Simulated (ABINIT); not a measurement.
# CsSnBr3 (Pm-3m): a self-consistent loop beyond G0W0, cycle by cycle, part 3 of 4

Wanted: G0W0 and self-consistent gaps of CsSnBr3 (Pm-3m), with the cost of the cycles.

ABINIT 10.8.3; PBE and many-body steps on it, plane waves. Known limits of the many-body steps: not at the basis limit; mesh may overstate the screening; screening runs away on this mesh; no spin-orbit coupling; coarse k mesh.

So far. Step 11 (QSGW, cycle 3): Against the cycle before, the gap moves by +0.016 eV.

### 14. QSGW, cycle 4

This step: QSGW on PBE, plane waves, norm-conserving pseudopotentials.

File run.abi:

```
acell 3*1.0 Angstrom
rprim 
  5.839005610000 0.000000000000 0.000000000000
  0.000000000000 5.839005610000 0.000000000000
  0.000000000000 0.000000000000 5.839005610000
ntypat 3
znucl 55 50 35
natom 5
typat 1 2 3 3 3
xred 
  0.000000000000 0.000000000000 0.000000000000
  0.500000000000 0.500000000000 0.500000000000
  0.500000000000 0.000000000000 0.500000000000
  0.500000000000 0.500000000000 0.000000000000
  0.000000000000 0.500000000000 0.500000000000
pp_dirpath "pseudos"
pseudos "Cs.upf, Sn.upf, Br.upf"
ecut 38
ngkpt 2 2 2
nshiftk 1
shiftk 0 0 0
kptopt 1
chksymbreak 0
istwfk *1
occopt 1
irdwfk 1
optdriver 4
nband 191
gwcalctyp 28
ecutsigx 38
symsigma 0
nkptgw 4
kptgw 
  0.0000000000 0.0000000000 0.0000000000
  0.5000000000 0.0000000000 0.0000000000
  0.5000000000 0.5000000000 0.0000000000
  0.5000000000 0.5000000000 0.5000000000
bdgw 
  29 71
  29 71
  29 71
  29 71
ecuteps 4
irdscr 1
ppmodel 1
irdqps 1
rhoqpmix 0.3
indata_prefix "in"
outdata_prefix "out"
tmpdata_prefix "tmp"
```

On the command line:

```console
$ OMP_NUM_THREADS=1 mpirun -n 8 abinit run.abi > log
```

Output:

```text
.Version 10.8.3 of ABINIT. v10.8.2 released Aug 2026.

 Symmetries : space group Pm -3 m (#221); Bravais cP (primitive cubic)
[... echo of the input left out ...]
== DATASET  1 ==================================================================
-   mpi_nproc: 8, omp_nthreads: 1 (-1 if OMP is not activated)

--- !DatasetInfo
iteration_state: {dtset: 1, }
dimensions: {natom: 5, nkpt: 4, mband: 191, nsppol: 1, nspinor: 1, nspden: 1, mpw: 15155, }
cutoff_energies: {ecut:  38.0, pawecutdg:  -1.0, }
[...]
.  kptgw no:  2; Maximum DeltaE = (  -0.006   0.002) for band index: 11
.  kptgw no:  3; Maximum DeltaE = (   0.004   0.000) for band index: 12
.  kptgw no:  4; Maximum DeltaE = (  -0.002  -0.000) for band index: 11

== END DATASET(S) ==============================================================
================================================================================

 -outvars: echo values of variables after computation  --------
           etotal      0.0000000000E+00
            nband         191
             nkpt           4
          spgroup         221
 [... the other variables as echoed above ...]

 Calculation completed.
```

Wall time 2.8 min (8 MPI ranks of Intel Xeon 6975P-C (Granite Rapids), shared host); peak memory 10 GiB; 22 min of CPU time.

Numbers from this step:

```yaml
quasiparticle_gap_on_the_mesh: 2.208 eV
gap_of_the_density_functional_on_the_mesh: 0.5029 eV
k_of_the_valence_top: 0.5, 0.5, 0.5
k_of_the_conduction_bottom: 0.5, 0.5, 0.5
least_direct_quasiparticle_gap_on_the_computed_points: 2.208 eV
```

Against the cycle before, the gap moves by −0.080 eV.

### 15. Screening, 2×2×2 mesh, 191 bands, screening to 108.8 eV

This step: RPA screening on PBE, plane waves, norm-conserving pseudopotentials.

Edit run.abi of step 14 so:

```diff
@@ -26,23 +26,13 @@
 irdwfk 1
-optdriver 4
+optdriver 3
 nband 191
+ecuteps 4
+inclvkb 2
+awtr 1
+symchi 1
 gwcalctyp 28
-ecutsigx 38
-symsigma 0
-nkptgw 4
-kptgw 
-  0.0000000000 0.0000000000 0.0000000000
-  0.5000000000 0.0000000000 0.0000000000
-  0.5000000000 0.5000000000 0.0000000000
-  0.5000000000 0.5000000000 0.5000000000
-bdgw 
-  29 71
-  29 71
-  29 71
-  29 71
-ecuteps 4
-irdscr 1
-ppmodel 1
-irdqps 1
-rhoqpmix 0.3
+mbpt_sciss 1.937 eV
+nqptdm 1
+qptdm 
+  0 0 0
 indata_prefix "in"
```

Output:

```text
.Version 10.8.3 of ABINIT. v10.8.2 released Aug 2026.

 Symmetries : space group Pm -3 m (#221); Bravais cP (primitive cubic)
[... echo of the input left out ...]
== DATASET  1 ==================================================================
-   mpi_nproc: 8, omp_nthreads: 1 (-1 if OMP is not activated)

--- !DatasetInfo
iteration_state: {dtset: 1, }
dimensions: {natom: 5, nkpt: 4, mband: 191, nsppol: 1, nspinor: 1, nspden: 1, mpw: 15155, }
cutoff_energies: {ecut:  38.0, pawecutdg:  -1.0, }
[...]
[... chi0 elements left out ...]
 For q-point:  0.000010 0.000020 0.000030
  dielectric constant =  30.7806
  dielectric constant without local fields =  33.4533

  Average fulfillment of the sum rule on Im[epsilon] for q-point    1 :     48.75  [%]
[... wings left out ...]
== END DATASET(S) ==============================================================
================================================================================

 -outvars: echo values of variables after computation  --------
           etotal      0.0000000000E+00
            nband         191
             nkpt           4
          spgroup         221
 [... the other variables as echoed above ...]

 Calculation completed.
```

Elapsed: 55 s, on 8 MPI ranks; peak memory 5.2 GiB.

Numbers from this step:

* ε∞ with local fields, on this mesh, along the program's q direction: 30.78
* the same without local fields: 33.45
* plasma frequency: 23.83 eV
* plane waves in the screening matrix: 485

This screening uses the functional's bands under a rigid shift, the mean opening of the cycle before.

### 16. Screening, 2×2×2 mesh, 191 bands, screening to 108.8 eV

This step: RPA screening on PBE from quasiparticle energies and orbitals, plane waves, norm-conserving pseudopotentials.

Edit run.abi of step 15 so:

```diff
@@ -32,7 +32,9 @@
 symchi 1
+irdqps 1
 gwcalctyp 28
-mbpt_sciss 1.937 eV
-nqptdm 1
+nqptdm 3
 qptdm 
-  0 0 0
+  0.5000000000 0.0000000000 0.0000000000
+  0.5000000000 0.5000000000 0.0000000000
+  0.5000000000 0.5000000000 0.5000000000
 indata_prefix "in"
```

File mrgscr.stdin:

```
2
merged
q0_SCR
out_SCR
1
```

On the command line:

```console
$ OMP_NUM_THREADS=1 mpirun -n 8 abinit run.abi > log; mrgscr < mrgscr.stdin
```

Output:

```text
.Version 10.8.3 of ABINIT. v10.8.2 released Aug 2026.

 Symmetries : space group Pm -3 m (#221); Bravais cP (primitive cubic)
[... echo of the input left out ...]
== DATASET  1 ==================================================================
-   mpi_nproc: 8, omp_nthreads: 1 (-1 if OMP is not activated)

--- !DatasetInfo
iteration_state: {dtset: 1, }
dimensions: {natom: 5, nkpt: 4, mband: 191, nsppol: 1, nspinor: 1, nspden: 1, mpw: 15155, }
cutoff_energies: {ecut:  38.0, pawecutdg:  -1.0, }
[...]
q-point number  1        q = ( 0.500000, 0.000000, 0.000000) [r.l.u.]
--------------------------------------------------------------------------------
[... chi0 elements left out ...]
  Average fulfillment of the sum rule on Im[epsilon] for q-point    2 :     53.83  [%]

--------------------------------------------------------------------------------
  q-point number  2        q = ( 0.500000, 0.500000, 0.000000) [r.l.u.]
--------------------------------------------------------------------------------
[... chi0 elements left out ...]
  Average fulfillment of the sum rule on Im[epsilon] for q-point    3 :     52.40  [%]

 [... 1 further q-points ...]
```

It took 21 s on 8 MPI ranks; peak memory 4.2 GiB; 2.8 min of CPU time.

Numbers from this step:

- plasma frequency: 23.83 eV
- plane waves in the screening matrix: 485

This screening reads the quasiparticle levels of the cycle before.

### 17. QSGW, cycle 5

This step: QSGW on PBE, plane waves, norm-conserving pseudopotentials.

Edit run.abi of step 16 so:

```diff
@@ -26,12 +26,10 @@
 irdwfk 1
-optdriver 3
+optdriver 4
 nband 191
-ecuteps 4
-inclvkb 2
-awtr 1
-symchi 1
-irdqps 1
 gwcalctyp 28
-nqptdm 3
-qptdm 
+ecutsigx 38
+symsigma 0
+nkptgw 4
+kptgw 
+  0.0000000000 0.0000000000 0.0000000000
   0.5000000000 0.0000000000 0.0000000000
@@ -39,2 +37,12 @@
   0.5000000000 0.5000000000 0.5000000000
+bdgw 
+  29 71
+  29 71
+  29 71
+  29 71
+ecuteps 4
+irdscr 1
+ppmodel 1
+irdqps 1
+rhoqpmix 0.3
 indata_prefix "in"
```

On the command line:

```console
$ OMP_NUM_THREADS=1 mpirun -n 8 abinit run.abi > log
```

Output:

```text
.Version 10.8.3 of ABINIT. v10.8.2 released Aug 2026.

 Symmetries : space group Pm -3 m (#221); Bravais cP (primitive cubic)
[... echo of the input left out ...]
== DATASET  1 ==================================================================
-   mpi_nproc: 8, omp_nthreads: 1 (-1 if OMP is not activated)

--- !DatasetInfo
iteration_state: {dtset: 1, }
dimensions: {natom: 5, nkpt: 4, mband: 191, nsppol: 1, nspinor: 1, nspden: 1, mpw: 15155, }
cutoff_energies: {ecut:  38.0, pawecutdg:  -1.0, }
[...]
.  kptgw no:  2; Maximum DeltaE = (  -0.017   0.001) for band index: 11
.  kptgw no:  3; Maximum DeltaE = (  -0.011   0.001) for band index: 12
.  kptgw no:  4; Maximum DeltaE = (  -0.014  -0.000) for band index: 11

== END DATASET(S) ==============================================================
================================================================================

 -outvars: echo values of variables after computation  --------
           etotal      0.0000000000E+00
            nband         191
             nkpt           4
          spgroup         221
 [... the other variables as echoed above ...]

 Calculation completed.
```

The job ended after 2.8 min (8 MPI ranks; peak memory 10 GiB; 22 min of CPU time).

This step gave:

* quasiparticle gap on the mesh: 2.141 eV
* gap of the density functional on the mesh: 0.5029 eV
* k of the valence top: 0.5, 0.5, 0.5
* k of the conduction bottom: 0.5, 0.5, 0.5
* least direct quasiparticle gap on the computed points: 2.141 eV

Against the cycle before, the gap moves by −0.067 eV.

### 18. Screening, 2×2×2 mesh, 191 bands, screening to 108.8 eV

This step: RPA screening on PBE, plane waves, norm-conserving pseudopotentials.

Edit run.abi of step 17 so:

```diff
@@ -26,23 +26,13 @@
 irdwfk 1
-optdriver 4
+optdriver 3
 nband 191
+ecuteps 4
+inclvkb 2
+awtr 1
+symchi 1
 gwcalctyp 28
-ecutsigx 38
-symsigma 0
-nkptgw 4
-kptgw 
-  0.0000000000 0.0000000000 0.0000000000
-  0.5000000000 0.0000000000 0.0000000000
-  0.5000000000 0.5000000000 0.0000000000
-  0.5000000000 0.5000000000 0.5000000000
-bdgw 
-  29 71
-  29 71
-  29 71
-  29 71
-ecuteps 4
-irdscr 1
-ppmodel 1
-irdqps 1
-rhoqpmix 0.3
+mbpt_sciss 1.865 eV
+nqptdm 1
+qptdm 
+  0 0 0
 indata_prefix "in"
```

Output:

```text
.Version 10.8.3 of ABINIT. v10.8.2 released Aug 2026.

 Symmetries : space group Pm -3 m (#221); Bravais cP (primitive cubic)
[... echo of the input left out ...]
== DATASET  1 ==================================================================
-   mpi_nproc: 8, omp_nthreads: 1 (-1 if OMP is not activated)

--- !DatasetInfo
iteration_state: {dtset: 1, }
dimensions: {natom: 5, nkpt: 4, mband: 191, nsppol: 1, nspinor: 1, nspden: 1, mpw: 15155, }
cutoff_energies: {ecut:  38.0, pawecutdg:  -1.0, }
[...]
[... chi0 elements left out ...]
 For q-point:  0.000010 0.000020 0.000030
  dielectric constant =  31.5478
  dielectric constant without local fields =  34.3362

  Average fulfillment of the sum rule on Im[epsilon] for q-point    1 :     48.61  [%]
[... wings left out ...]
== END DATASET(S) ==============================================================
================================================================================

 -outvars: echo values of variables after computation  --------
           etotal      0.0000000000E+00
            nband         191
             nkpt           4
          spgroup         221
 [... the other variables as echoed above ...]

 Calculation completed.
```

Wall time 55 s (8 MPI ranks); peak memory 5.2 GiB.

Numbers from this step:

```
ε∞ with local fields, on this mesh, along the program's q direction : 31.55
the same without local fields                                       : 34.34
plasma frequency                                                    : 23.83 eV
plane waves in the screening matrix                                 : 485
```

This screening uses the functional's bands under a rigid shift, the mean opening of the cycle before.

### 19. Screening, 2×2×2 mesh, 191 bands, screening to 108.8 eV

This step: RPA screening on PBE from quasiparticle energies and orbitals, plane waves, norm-conserving pseudopotentials.

Edit run.abi of step 18 so:

```diff
@@ -32,7 +32,9 @@
 symchi 1
+irdqps 1
 gwcalctyp 28
-mbpt_sciss 1.865 eV
-nqptdm 1
+nqptdm 3
 qptdm 
-  0 0 0
+  0.5000000000 0.0000000000 0.0000000000
+  0.5000000000 0.5000000000 0.0000000000
+  0.5000000000 0.5000000000 0.5000000000
 indata_prefix "in"
```

mrgscr.stdin is that of step 16.

On the command line:

```console
$ OMP_NUM_THREADS=1 mpirun -n 8 abinit run.abi > log; mrgscr < mrgscr.stdin
```

Output:

```text
.Version 10.8.3 of ABINIT. v10.8.2 released Aug 2026.

 Symmetries : space group Pm -3 m (#221); Bravais cP (primitive cubic)
[... echo of the input left out ...]
== DATASET  1 ==================================================================
-   mpi_nproc: 8, omp_nthreads: 1 (-1 if OMP is not activated)

--- !DatasetInfo
iteration_state: {dtset: 1, }
dimensions: {natom: 5, nkpt: 4, mband: 191, nsppol: 1, nspinor: 1, nspden: 1, mpw: 15155, }
cutoff_energies: {ecut:  38.0, pawecutdg:  -1.0, }
[...]
q-point number  1        q = ( 0.500000, 0.000000, 0.000000) [r.l.u.]
--------------------------------------------------------------------------------
[... chi0 elements left out ...]
  Average fulfillment of the sum rule on Im[epsilon] for q-point    2 :     53.80  [%]

--------------------------------------------------------------------------------
  q-point number  2        q = ( 0.500000, 0.500000, 0.000000) [r.l.u.]
--------------------------------------------------------------------------------
[... chi0 elements left out ...]
  Average fulfillment of the sum rule on Im[epsilon] for q-point    3 :     52.37  [%]

 [... 1 further q-points ...]
```

Elapsed: 20 s, on 8 MPI ranks; peak memory 4.2 GiB; 2.7 min of CPU time.

Numbers from this step:

* plasma frequency: 23.83 eV
* plane waves in the screening matrix: 485

This screening reads the quasiparticle levels of the cycle before.

### 20. QSGW, cycle 6

This step: QSGW on PBE, plane waves, norm-conserving pseudopotentials.

Edit run.abi of step 19 so:

```diff
@@ -26,12 +26,10 @@
 irdwfk 1
-optdriver 3
+optdriver 4
 nband 191
-ecuteps 4
-inclvkb 2
-awtr 1
-symchi 1
-irdqps 1
 gwcalctyp 28
-nqptdm 3
-qptdm 
+ecutsigx 38
+symsigma 0
+nkptgw 4
+kptgw 
+  0.0000000000 0.0000000000 0.0000000000
   0.5000000000 0.0000000000 0.0000000000
@@ -39,2 +37,12 @@
   0.5000000000 0.5000000000 0.5000000000
+bdgw 
+  29 71
+  29 71
+  29 71
+  29 71
+ecuteps 4
+irdscr 1
+ppmodel 1
+irdqps 1
+rhoqpmix 0.3
 indata_prefix "in"
```

On the command line:

```console
$ OMP_NUM_THREADS=1 mpirun -n 8 abinit run.abi > log
```

Output:

```text
.Version 10.8.3 of ABINIT. v10.8.2 released Aug 2026.

 Symmetries : space group Pm -3 m (#221); Bravais cP (primitive cubic)
[... echo of the input left out ...]
== DATASET  1 ==================================================================
-   mpi_nproc: 8, omp_nthreads: 1 (-1 if OMP is not activated)

--- !DatasetInfo
iteration_state: {dtset: 1, }
dimensions: {natom: 5, nkpt: 4, mband: 191, nsppol: 1, nspinor: 1, nspden: 1, mpw: 15155, }
cutoff_energies: {ecut:  38.0, pawecutdg:  -1.0, }
[...]
.  kptgw no:  2; Maximum DeltaE = (  -0.026   0.000) for band index: 42
.  kptgw no:  3; Maximum DeltaE = (  -0.010   0.000) for band index: 12
.  kptgw no:  4; Maximum DeltaE = (  -0.012  -0.000) for band index: 12

== END DATASET(S) ==============================================================
================================================================================

 -outvars: echo values of variables after computation  --------
           etotal      0.0000000000E+00
            nband         191
             nkpt           4
          spgroup         221
 [... the other variables as echoed above ...]

 Calculation completed.
```

Run time: 3.5 min. Hardware: 8 MPI ranks; peak memory 10 GiB.

This step gave:

```yaml
quasiparticle_gap_on_the_mesh: 2.102 eV
gap_of_the_density_functional_on_the_mesh: 0.5029 eV
k_of_the_valence_top: 0.5, 0.5, 0.5
k_of_the_conduction_bottom: 0.5, 0.5, 0.5
least_direct_quasiparticle_gap_on_the_computed_points: 2.102 eV
```

Against the cycle before, the gap moves by −0.039 eV.

### 21. Screening, 2×2×2 mesh, 191 bands, screening to 108.8 eV

This step: RPA screening on PBE, plane waves, norm-conserving pseudopotentials.

Edit run.abi of step 20 so:

```diff
@@ -26,23 +26,13 @@
 irdwfk 1
-optdriver 4
+optdriver 3
 nband 191
+ecuteps 4
+inclvkb 2
+awtr 1
+symchi 1
 gwcalctyp 28
-ecutsigx 38
-symsigma 0
-nkptgw 4
-kptgw 
-  0.0000000000 0.0000000000 0.0000000000
-  0.5000000000 0.0000000000 0.0000000000
-  0.5000000000 0.5000000000 0.0000000000
-  0.5000000000 0.5000000000 0.5000000000
-bdgw 
-  29 71
-  29 71
-  29 71
-  29 71
-ecuteps 4
-irdscr 1
-ppmodel 1
-irdqps 1
-rhoqpmix 0.3
+mbpt_sciss 1.823 eV
+nqptdm 1
+qptdm 
+  0 0 0
 indata_prefix "in"
```

Output:

```text
.Version 10.8.3 of ABINIT. v10.8.2 released Aug 2026.

 Symmetries : space group Pm -3 m (#221); Bravais cP (primitive cubic)
[... echo of the input left out ...]
== DATASET  1 ==================================================================
-   mpi_nproc: 8, omp_nthreads: 1 (-1 if OMP is not activated)

--- !DatasetInfo
iteration_state: {dtset: 1, }
dimensions: {natom: 5, nkpt: 4, mband: 191, nsppol: 1, nspinor: 1, nspden: 1, mpw: 15155, }
cutoff_energies: {ecut:  38.0, pawecutdg:  -1.0, }
[...]
[... chi0 elements left out ...]
 For q-point:  0.000010 0.000020 0.000030
  dielectric constant =  32.0152
  dielectric constant without local fields =  34.8752

  Average fulfillment of the sum rule on Im[epsilon] for q-point    1 :     48.53  [%]
[... wings left out ...]
== END DATASET(S) ==============================================================
================================================================================

 -outvars: echo values of variables after computation  --------
           etotal      0.0000000000E+00
            nband         191
             nkpt           4
          spgroup         221
 [... the other variables as echoed above ...]

 Calculation completed.
```

Run time: 60 s. Hardware: 8 MPI ranks; peak memory 5.2 GiB; 7.9 min of CPU time.

Numbers from this step:

* ε∞ with local fields, on this mesh, along the program's q direction: 32.02
* the same without local fields: 34.88
* plasma frequency: 23.83 eV
* plane waves in the screening matrix: 485

This screening uses the functional's bands under a rigid shift, the mean opening of the cycle before.

### 22. Screening, 2×2×2 mesh, 191 bands, screening to 108.8 eV

This step: RPA screening on PBE from quasiparticle energies and orbitals, plane waves, norm-conserving pseudopotentials.

Edit run.abi of step 21 so:

```diff
@@ -32,7 +32,9 @@
 symchi 1
+irdqps 1
 gwcalctyp 28
-mbpt_sciss 1.823 eV
-nqptdm 1
+nqptdm 3
 qptdm 
-  0 0 0
+  0.5000000000 0.0000000000 0.0000000000
+  0.5000000000 0.5000000000 0.0000000000
+  0.5000000000 0.5000000000 0.5000000000
 indata_prefix "in"
```

mrgscr.stdin is that of step 19.

On the command line:

```console
$ OMP_NUM_THREADS=1 mpirun -n 8 abinit run.abi > log; mrgscr < mrgscr.stdin
```

Output:

```text
.Version 10.8.3 of ABINIT. v10.8.2 released Aug 2026.

 Symmetries : space group Pm -3 m (#221); Bravais cP (primitive cubic)
[... echo of the input left out ...]
== DATASET  1 ==================================================================
-   mpi_nproc: 8, omp_nthreads: 1 (-1 if OMP is not activated)

--- !DatasetInfo
iteration_state: {dtset: 1, }
dimensions: {natom: 5, nkpt: 4, mband: 191, nsppol: 1, nspinor: 1, nspden: 1, mpw: 15155, }
cutoff_energies: {ecut:  38.0, pawecutdg:  -1.0, }
[...]
q-point number  1        q = ( 0.500000, 0.000000, 0.000000) [r.l.u.]
--------------------------------------------------------------------------------
[... chi0 elements left out ...]
  Average fulfillment of the sum rule on Im[epsilon] for q-point    2 :     53.77  [%]

--------------------------------------------------------------------------------
  q-point number  2        q = ( 0.500000, 0.500000, 0.000000) [r.l.u.]
--------------------------------------------------------------------------------
[... chi0 elements left out ...]
  Average fulfillment of the sum rule on Im[epsilon] for q-point    3 :     52.35  [%]

 [... 1 further q-points ...]
```

The job ended after 23 s (8 MPI ranks; peak memory 4.2 GiB; 3 min of CPU time).

This step gave:

* plasma frequency: 23.83 eV
* plane waves in the screening matrix: 485

This screening reads the quasiparticle levels of the cycle before.

[end of part 3 of 4]

[Paths, hosts, dates, memory and timing lines, banners, echoed tables and standing remarks are left out of the program output.]

[Logs are printed without paths, hosts, clocks, repeated set-up lines and the standing remarks that a program may print on its own settings, such as how far it seeks lower states.]

[Runs of the session that timed out or met a known fault of the program may be left out.]

[Hosts, paths, dates, database ids (printed as entryN), source tags and the programs' standing remarks are cut or masked in the printed files.]

[G0W0 gaps are taken among the corrected bands and points alone; a level outside them can change the order at an edge.]

[Where the unnamed code stands beside ABINIT at settings called matched, ABINIT's density can come from a denser mesh and the files from another edition; pairs whose starting gaps differed by over 0.03 eV were left out, so agreement reads better than it is.]
